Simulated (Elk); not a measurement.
**How PrSb absorbs and reflects light**

Aim: the dielectric function of PrSb, and the optical constants that follow from it.

Calculated with Elk 11.2.3 (patched build); DFT, LDA, all-electron APW+lo, Dirac cores, scalar-relativistic bands, independent-particle optical response without local fields.

### Step 1. Set-up

It takes space group P4/mmm (No. 123, tetragonal). The conventional cell has a = 3.860 Å, b = 3.860 Å, c = 3.187 Å, α = 90.00°, β = 90.00°, γ = 90.00°. Nearest to Pr lie 8 Sb at 3.16 Å and 2 Pr at 3.19 Å. Nearest to Sb lie 8 Pr at 3.16 Å and 2 Sb at 3.19 Å. Farther neighbours are not listed.

### Step 2. Ground state

The self-consistent density comes first; it also tells whether there is a gap, which decides the occupations and the need for a Drude term.

This step: DFT, LDA, all-electron APW+lo, Dirac cores, scalar-relativistic bands, ground state (Elk 11.2.3 (patched build)).

Input file elk.in:

```
tasks
  0
  120

xctype
  3

nempty
  10

lorbcnd
  .true.

rgkmax
  7.0

spinpol
  .true.

reducebf
  0.5

swidth
  0.0018375

maxscl
  100

epsengy
  1e-05

sppath
  './'

avec
  7.2943428411 0.0000000000 0.0000000000
  0.0000000000 7.2943428411 0.0000000000
  0.0000000000 0.0000000000 6.0225571592

atoms
  2
  'Pr.in'
  1
  0.0000000000 0.0000000000 0.0000000000   0.000 0.000 1.000
  'Sb.in'
  1
  0.5000000000 0.5000000000 0.5000000000   0.000 0.000 0.000

ngridk
  7 7 8

vkloff
  0.2500 0.5000 0.6250
```

Command:

```
> OMP_NUM_THREADS=2 elk
```

Numbers of over 12 decimals in the logs are rounded to 6 here.

The program printed:

```text
┌─────────────────────────┐
│ Elk code version 11.2.3 │
└─────────────────────────┘

All units are atomic (Hartree, Bohr, etc.)

┌─────────────────────────────────────────────────┐
│ Ground-state run starting from atomic densities │
└─────────────────────────────────────────────────┘

Lattice vectors :
   7.294342841       0.000000000       0.000000000
   0.000000000       7.294342841       0.000000000
   0.000000000       0.000000000       6.022557159

Reciprocal lattice vectors :
  0.8613778436       0.000000000       0.000000000
   0.000000000      0.8613778436       0.000000000
   0.000000000       0.000000000       1.043275330

Unit cell volume      :    320.4448335
Brillouin zone volume :   0.7740808635

Muffin-tin inner radius fraction :   0.1000000000E-01

Nuclei treated as point charges

Species : 1 (Pr)
 parameters loaded from : Pr.in
 name : praseodymium
 nuclear charge    :   -59.00000000
 electronic charge :    59.00000000
 atomic mass :    256858.9328
 muffin-tin radius :    2.800000000
 number of radial points in muffin-tin :    697
 inner part over the whole radius :   0.9991810605E-02
 number on inner part of muffin-tin    :    499
 approximate nuclear radius :   0.9335935155E-04
 number of mesh points to nuclear radius :    254
 atomic positions (lattice), magnetic fields (Cartesian) :
  1 :   0.00000000  0.00000000  0.00000000    0.00000000  0.00000000  1.00000000

Species : 2 (Sb)
 parameters loaded from : Sb.in
 name : antimony
 nuclear charge    :   -51.00000000
 electronic charge :    51.00000000
 atomic mass :    221954.9021
 muffin-tin radius :    2.600000000
 number of radial points in muffin-tin :    597
 inner part over the whole radius :   0.9753916495E-02
 number on inner part of muffin-tin    :    425
 approximate nuclear radius :   0.8886795689E-04
 number of mesh points to nuclear radius :    215
 atomic positions (lattice), magnetic fields (Cartesian) :
  1 :   0.50000000  0.50000000  0.50000000    0.00000000  0.00000000  0.00000000

Total number of atoms per unit cell :    2
Total muffin-tin volume :    165.5744992
 ratio of muffin-tin to unit cell volume :   0.5167020401

Spin treatment :
 spin-polarised
 global magnetic field (Cartesian) :    0.000000000       0.000000000       0.000000000
 collinear magnetisation in z-direction

Number of Bravais lattice symmetries :   16
Number of crystal symmetries         :   16
Crystal has inversion symmetry
Real symmetric eigensolver will be used

k-point grid :      7     7     8
k-point offset :   0.2500000000      0.5000000000      0.6250000000
k-point set is reduced with full crystal symmetry group
Total number of k-points :      224

Muffin-tin radius times maximum |G+k| :    7.000000000
 using average radius
Maximum |G+k| for APW functions       :    2.592592593
Maximum (1/2)|G+k|²                   :    3.360768176
Maximum |G| for potential and density :    12.00000000
Constant for pseudocharge density :    8
 order of it for each species :   15  15
 order of it for pair densities of each species (exact exchange by exxq0 0: 15) :   10   9
Radial integration step length :    1

G-vector grid sizes :     28    28    24
Number of G-vectors :     9351

Maximum angular momentum used for
 APW functions            :    8
 outer part of muffin-tin :    6
 inner part of muffin-tin :    2

Total nuclear charge    :   -110.0000000
Total core charge       :    82.00000000
Total valence charge    :    28.00000000
Total excess charge     :    0.000000000
Total electronic charge :    110.0000000

Effective Wigner radius, rₛ :   0.8859801527

Number of empty states         :     20
Total number of valence states :     70
Total number of core states    :     82

Conduction state local-orbitals added automatically
Third-order local-orbitals added for an l without core states : F
Total number of local-orbitals :    133

Exchange-correlation functional :      3     0     0
 Perdew-Wang/Ceperley-Alder, Phys. Rev. B 45, 13244 (1992)
 gradient requirement :    0
 local density approximation (LDA)

Smearing type :    3
 Fermi-Dirac
Smearing width :   0.1837500000E-02
Effective electronic temperature (K) :    580.2366081

Mixing type :    3
 Broyden mixing, J. Phys. A: Math. Gen. 17, L317 (1984)

Kohn-Sham potential initialised from atomic data

┌──────────────────────────────┐
│ Self-consistent loop started │
└──────────────────────────────┘

┌─────────────────┐
│ Loop number : 1 │
└─────────────────┘

Energies :
 Fermi                       :     0.302305
 sum of occupied eigenvalues :     -9611.9335587449
 electron kinetic            :      16734.090143741
 core electron kinetic       :      16524.471466448
 Coulomb                     :     -32074.500483786
 Coulomb potential           :     -25920.318539695
 nuclear-nuclear             :     -1610.9493980985
 electron-nuclear            :     -35042.601817580
 Hartree                     :      4579.0507318931
 Madelung                    :     -19114.341213938
 xc potential                :     -425.68800268973
 xc effective B-field        :    -0.25118456260856E-02
 external B-field            :      0.000000
 exchange                    :     -362.41988553890
 correlation                 :     -10.608361114039
 electron entropic           :    -0.52983405781084E-03
 total energy                :     -15713.439116532
 (external B-field energy excluded from total)

Density of states at Fermi energy :    47.74033382
 (states/Hartree/unit cell)

Estimated indirect band gap :   0.1026597260E-03
 from k-point 167 to k-point 145
Estimated direct band gap   :   0.2606068469E-02
 at k-point 145

Charges :
 core                        :    82.00000000
 valence                     :    28.00000000
 interstitial                :    4.540888427
 muffin-tins (core leakage)
  species : 1 (Pr)
   atom 1                    :    55.66769423     (  0.1164100795E-03)
  species : 2 (Sb)
   atom 1                    :    49.79141734     (  0.8635982943E-03)
 total in muffin-tins        :    105.4591116
 total calculated charge     :    109.9989633
 total charge                :    110.0000000
 error                       :   0.1036723582E-02

Moments :
 interstitial                :  -0.1567739225
 muffin-tins
  species : 1 (Pr)
   atom 1                    :  -0.4349828477
  species : 2 (Sb)
   atom 1                    :   0.1908626389E-01
 total in muffin-tins        :  -0.4158965839
 total moment                :  -0.5726705063

┌─────────────────┐
│ Loop number : 2 │
└─────────────────┘

Energies :
 Fermi                       :     0.301643
 sum of occupied eigenvalues :     -9612.5390546897
 electron kinetic            :      16734.921128105
 core electron kinetic       :      16524.785840339
 Coulomb                     :     -32075.413721146
 Coulomb potential           :     -25919.650793949
 nuclear-nuclear             :     -1610.9493980985
 electron-nuclear            :     -35045.134720131
 Hartree                     :      4580.6703970837
 Madelung                    :     -19115.588324172
 xc potential                :     -427.79136744079
 xc effective B-field        :    -0.27979445642883E-02
 external B-field            :      0.000000
 exchange                    :     -362.46854488898
 correlation                 :     -10.609598045789
 electron entropic           :    -0.54392268658280E-03
 total energy                :     -15713.571279899
 (external B-field energy excluded from total)

Density of states at Fermi energy :    48.90661623
 (states/Hartree/unit cell)

Estimated indirect band gap :   0.1564249312E-03
 from k-point 145 to k-point 212
Estimated direct band gap   :   0.3510752478E-02
 at k-point 49

Charges :
 core                        :    82.00000000
 valence                     :    28.00000000
 interstitial                :    4.523225109
 muffin-tins (core leakage)
  species : 1 (Pr)
   atom 1                    :    55.71355825     (  0.1142898151E-03)
  species : 2 (Sb)
   atom 1                    :    49.76321664     (  0.8637382134E-03)
 total in muffin-tins        :    105.4767749
 total calculated charge     :    109.9989605
 total charge                :    110.0000000
 error                       :   0.1039477309E-02

Moments :
 interstitial                :  -0.1624922812
 muffin-tins
  species : 1 (Pr)
   atom 1                    :  -0.4695957567
  species : 2 (Sb)
   atom 1                    :   0.1975375776E-01
 total in muffin-tins        :  -0.4498419989
 total moment                :  -0.6123342802

RMS change in Kohn-Sham potential (target) :    1.289001025     (  0.1000000000E-05)
Absolute change in total energy (target)   :   0.1321633672     (  0.1000000000E-04)

[... 24 loops left out ...]

┌──────────────────┐
│ Loop number : 27 │
└──────────────────┘

Energies :
 Fermi                       :     0.372509
 sum of occupied eigenvalues :     -9609.2685996699
 electron kinetic            :      16766.108913751
 core electron kinetic       :      16528.922221707
 Coulomb                     :     -32105.116582133
 Coulomb potential           :     -25877.556854186
 nuclear-nuclear             :     -1610.9493980985
 electron-nuclear            :     -35147.278730479
 Hartree                     :      4653.1115464442
 Madelung                    :     -19166.338155040
 xc potential                :     -497.76994985927
 xc effective B-field        :    -0.50709575204731E-01
 external B-field            :      0.000000
 exchange                    :     -364.62871048603
 correlation                 :     -10.666834676811
 electron entropic           :    -0.33621188197641E-02
 total energy                :     -15714.306575663
 (external B-field energy excluded from total)

Density of states at Fermi energy :    313.2220127
 (states/Hartree/unit cell)

Estimated indirect band gap :   0.3413531693E-04
 from k-point 59 to k-point 139
Estimated direct band gap   :   0.5292163744E-03
 at k-point 35

Charges :
 core                        :    82.00000000
 valence                     :    28.00000000
 interstitial                :    3.653524694
 muffin-tins (core leakage)
  species : 1 (Pr)
   atom 1                    :    57.06872230     (  0.8549541069E-04)
  species : 2 (Sb)
   atom 1                    :    49.27775301     (  0.8200361826E-03)
 total in muffin-tins        :    106.3464753
 total calculated charge     :    109.9990192
 total charge                :    110.0000000
 error                       :   0.9807720562E-03

Moments :
 interstitial                :   0.1731636919
 muffin-tins
  species : 1 (Pr)
   atom 1                    :    2.113146397
  species : 2 (Sb)
   atom 1                    :  -0.6065954779E-01
 total in muffin-tins        :    2.052486849
 total moment                :    2.225650541

RMS change in Kohn-Sham potential (target) :   0.2266041556E-06 (  0.1000000000E-05)
Absolute change in total energy (target)   :   0.7999700756E-05 (  0.1000000000E-04)

Convergence targets achieved

┌──────────────────┐
│ Loop number : 28 │
└──────────────────┘

Energies :
 Fermi                       :     0.372509
 sum of occupied eigenvalues :     -9609.2686026453
 electron kinetic            :      16766.108917632
 core electron kinetic       :      16528.922219704
 Coulomb                     :     -32105.116590489
 Coulomb potential           :     -25877.556845729
 nuclear-nuclear             :     -1610.9493980985
 electron-nuclear            :     -35147.278755515
 Hartree                     :      4653.1115631236
 Madelung                    :     -19166.338167625
 xc potential                :     -497.76996525177
 xc effective B-field        :    -0.50709326818004E-01
 external B-field            :      0.000000
 exchange                    :     -364.62871079715
 correlation                 :     -10.666834729540
 electron entropic           :    -0.33621482908202E-02
 total energy                :     -15714.306580532
 (external B-field energy excluded from total)

Density of states at Fermi energy :    313.2248743
 (states/Hartree/unit cell)

Estimated indirect band gap :   0.3414392150E-04
 from k-point 59 to k-point 139
Estimated direct band gap   :   0.5292160674E-03
 at k-point 35

Charges :
 core                        :    82.00000000
 valence                     :    28.00000000
 interstitial                :    3.653524517
 muffin-tins (core leakage)
  species : 1 (Pr)
   atom 1                    :    57.06872264     (  0.8549540583E-04)
  species : 2 (Sb)
   atom 1                    :    49.27775284     (  0.8200361666E-03)
 total in muffin-tins        :    106.3464755
 total calculated charge     :    109.9990192
 total charge                :    110.0000000
 error                       :   0.9807719503E-03

Moments :
 interstitial                :   0.1731595995
 muffin-tins
  species : 1 (Pr)
   atom 1                    :    2.113140723
  species : 2 (Sb)
   atom 1                    :  -0.6065906370E-01
 total in muffin-tins        :    2.052481659
 total moment                :    2.225641259

┌──────────────────────────────┐
│ Self-consistent loop stopped │
└──────────────────────────────┘

Warning : core states of species 2 leak from the muffin-tin :   0.8200361666E-03

Wrote STATE.OUT
```

It took 5.1 min on 2 threads of Arm Neoverse V2, shared host; peak memory 0.19 GiB.

This step gave:

| Property | Result |
| --- | --- |
| total energy | -15714 Ha |
| Fermi energy | 10.14 eV |
| DOS at the Fermi level | 11.51 states/eV/cell |
| total moment | 2.226 μB |

There are states at the Fermi level within the smearing, so the occupations stay smeared and the carriers get a Drude term.

### Step 3. Independent particles

With the density converged, the vertical transitions are summed over the zone.

This step: DFT, LDA, all-electron APW+lo, Dirac cores, scalar-relativistic bands, independent-particle optical response without local fields (Elk 11.2.3 (patched build)).

Changes to elk.in since step 2:

```diff
@@ -1,4 +1,10 @@
 tasks
-  0
-  120
+  121
+
+optcomp
+  1 1
+  3 3
+
+intraband
+  .true.
 
@@ -23,9 +29,7 @@
 swidth
-  0.0018375
+  0.0036749
 
-maxscl
-  100
-
-epsengy
-  1e-05
+wplot
+  400 100 0
+  0.0 1.10248
 
@@ -43,3 +47,3 @@
   1
-  0.0000000000 0.0000000000 0.0000000000   0.000 0.000 1.000
+  0.0000000000 0.0000000000 0.0000000000   0.000 0.000 0.001
   'Sb.in'
```

Command:

```
> OMP_NUM_THREADS=2 elk
```

The program printed:

```text
┌─────────────────────────────────┐
│ Elk code version 11.2.3 started │
└─────────────────────────────────┘

┌────────────────────┐
│ Current task : 121 │
└────────────────────┘

Warning(init1): few empty states an atom for a second variation :    10.00000000
 they are its basis, with spin, DFT+U, afieldc (12 by default), in Hartree-Fock and RDMFT; 30 and more for pressures

Info(dielectric):
 dielectric tensor written to EPSILON_ij.OUT
 optical conductivity written to SIGMA_ij.OUT
 plasma frequency written to PLASMA_ij.OUT
 for components
  i = 1, j = 1
  i = 3, j = 3

┌──────────────────┐
│ Elk code stopped │
└──────────────────┘
```

It took 5.2 s on 2 threads; peak memory 0.03 GiB; 11 s of CPU time.

Read-outs, printed or worked out from the files:

| Item | Value |
| --- | --- |
| Drude plasma energy, first axis | 2.345 eV |

[end of part 1 of 2]

[Machine, clock and banner lines and Python warnings are left out of the logs.]

[Logs are printed without paths, hosts, clocks, repeated set-up lines and the standing remarks that a program may print on its own settings, such as how far it seeks lower states.]

[Hosts, paths, dates, database ids (printed as entryN), source tags and the programs' standing remarks are cut or masked in the printed files.]
